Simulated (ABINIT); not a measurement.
BaS (Fm-3m), treated twice.

```
Ba S
1.0
     0.00000    3.19375    3.19375
     3.19375    0.00000    3.19375
     3.19375    3.19375    0.00000
Ba S
1 1
Direct
  0.00000 0.00000 0.00000
  0.50000 0.50000 0.50000
```

The cell and positions come from the Crystallography Open Database and are kept as given unless a step says otherwise. Spin-orbit coupling is left out unless a run names it.

The first (ABINIT, G0W0 on LDA, norm-conserving files, 4×4×4 mesh, 51 bands, screening to 106.1 eV, Godby-Needs plasmon pole) moved the gap on the mesh from 1.95 eV to 3.39 eV.

What gap does the second give (ABINIT, evGW0 on LDA, norm-conserving files, 4×4×4 mesh, 51 bands, screening to 106.1 eV, Godby-Needs plasmon pole, carried to self-consistency)?

3.62 eV, that is +0.23 eV from the first. Updating the levels in G widens the gap a little.

The many-body steps are scalar-relativistic: spin-orbit coupling is not in them.

Measured cost of this study's runs, whether or not they are used above (ABINIT, LDA, BaS, 2 atoms, cutoff 21 Ha), all on 4 MPI ranks of Arm Neoverse N1, shared host:

| run | k-mesh | bands | screening cutoff | frequencies | runs | wall time |
| --- | --- | --- | --- | --- | --- | --- |
| SCF | 6×6×6 | – | – | – | 1 | 8.4 s |
| states at fixed density | 4×4×4 | 59 | – | – | 1 | 29 s |
| screening | 4×4×4 | 51 | 3.9 Ha | plasmon pole | 1 | 16 s |
| G0W0 self-energy | 4×4×4 | 51 | 3.9 Ha | plasmon pole | 1 | 7.3 s |
| evGW0 self-energy, one cycle | 4×4×4 | 51 | 3.9 Ha | plasmon pole | 4 | 82 to 83 s each |

Each time is that of one step. Some steps read the files of earlier runs, which need not all be listed here.

[Paths, hosts, dates, memory and timing lines, banners, echoed tables and standing remarks are left out of the program output.]

[Logs are printed without paths, hosts, clocks, repeated set-up lines and the standing remarks that a program may print on its own settings, such as how far it seeks lower states.]

[Runs of the session that timed out or met a known fault of the program may be left out.]

[Hosts, paths, dates, database ids (printed as entryN), source tags and the programs' standing remarks are cut or masked in the printed files.]

[G0W0 gaps are taken among the corrected bands and points alone; a level outside them can change the order at an edge.]

[Where the unnamed code stands beside ABINIT at settings called matched, ABINIT's density can come from a denser mesh and the files from another edition; pairs whose starting gaps differed by over 0.03 eV were left out, so agreement reads better than it is.]
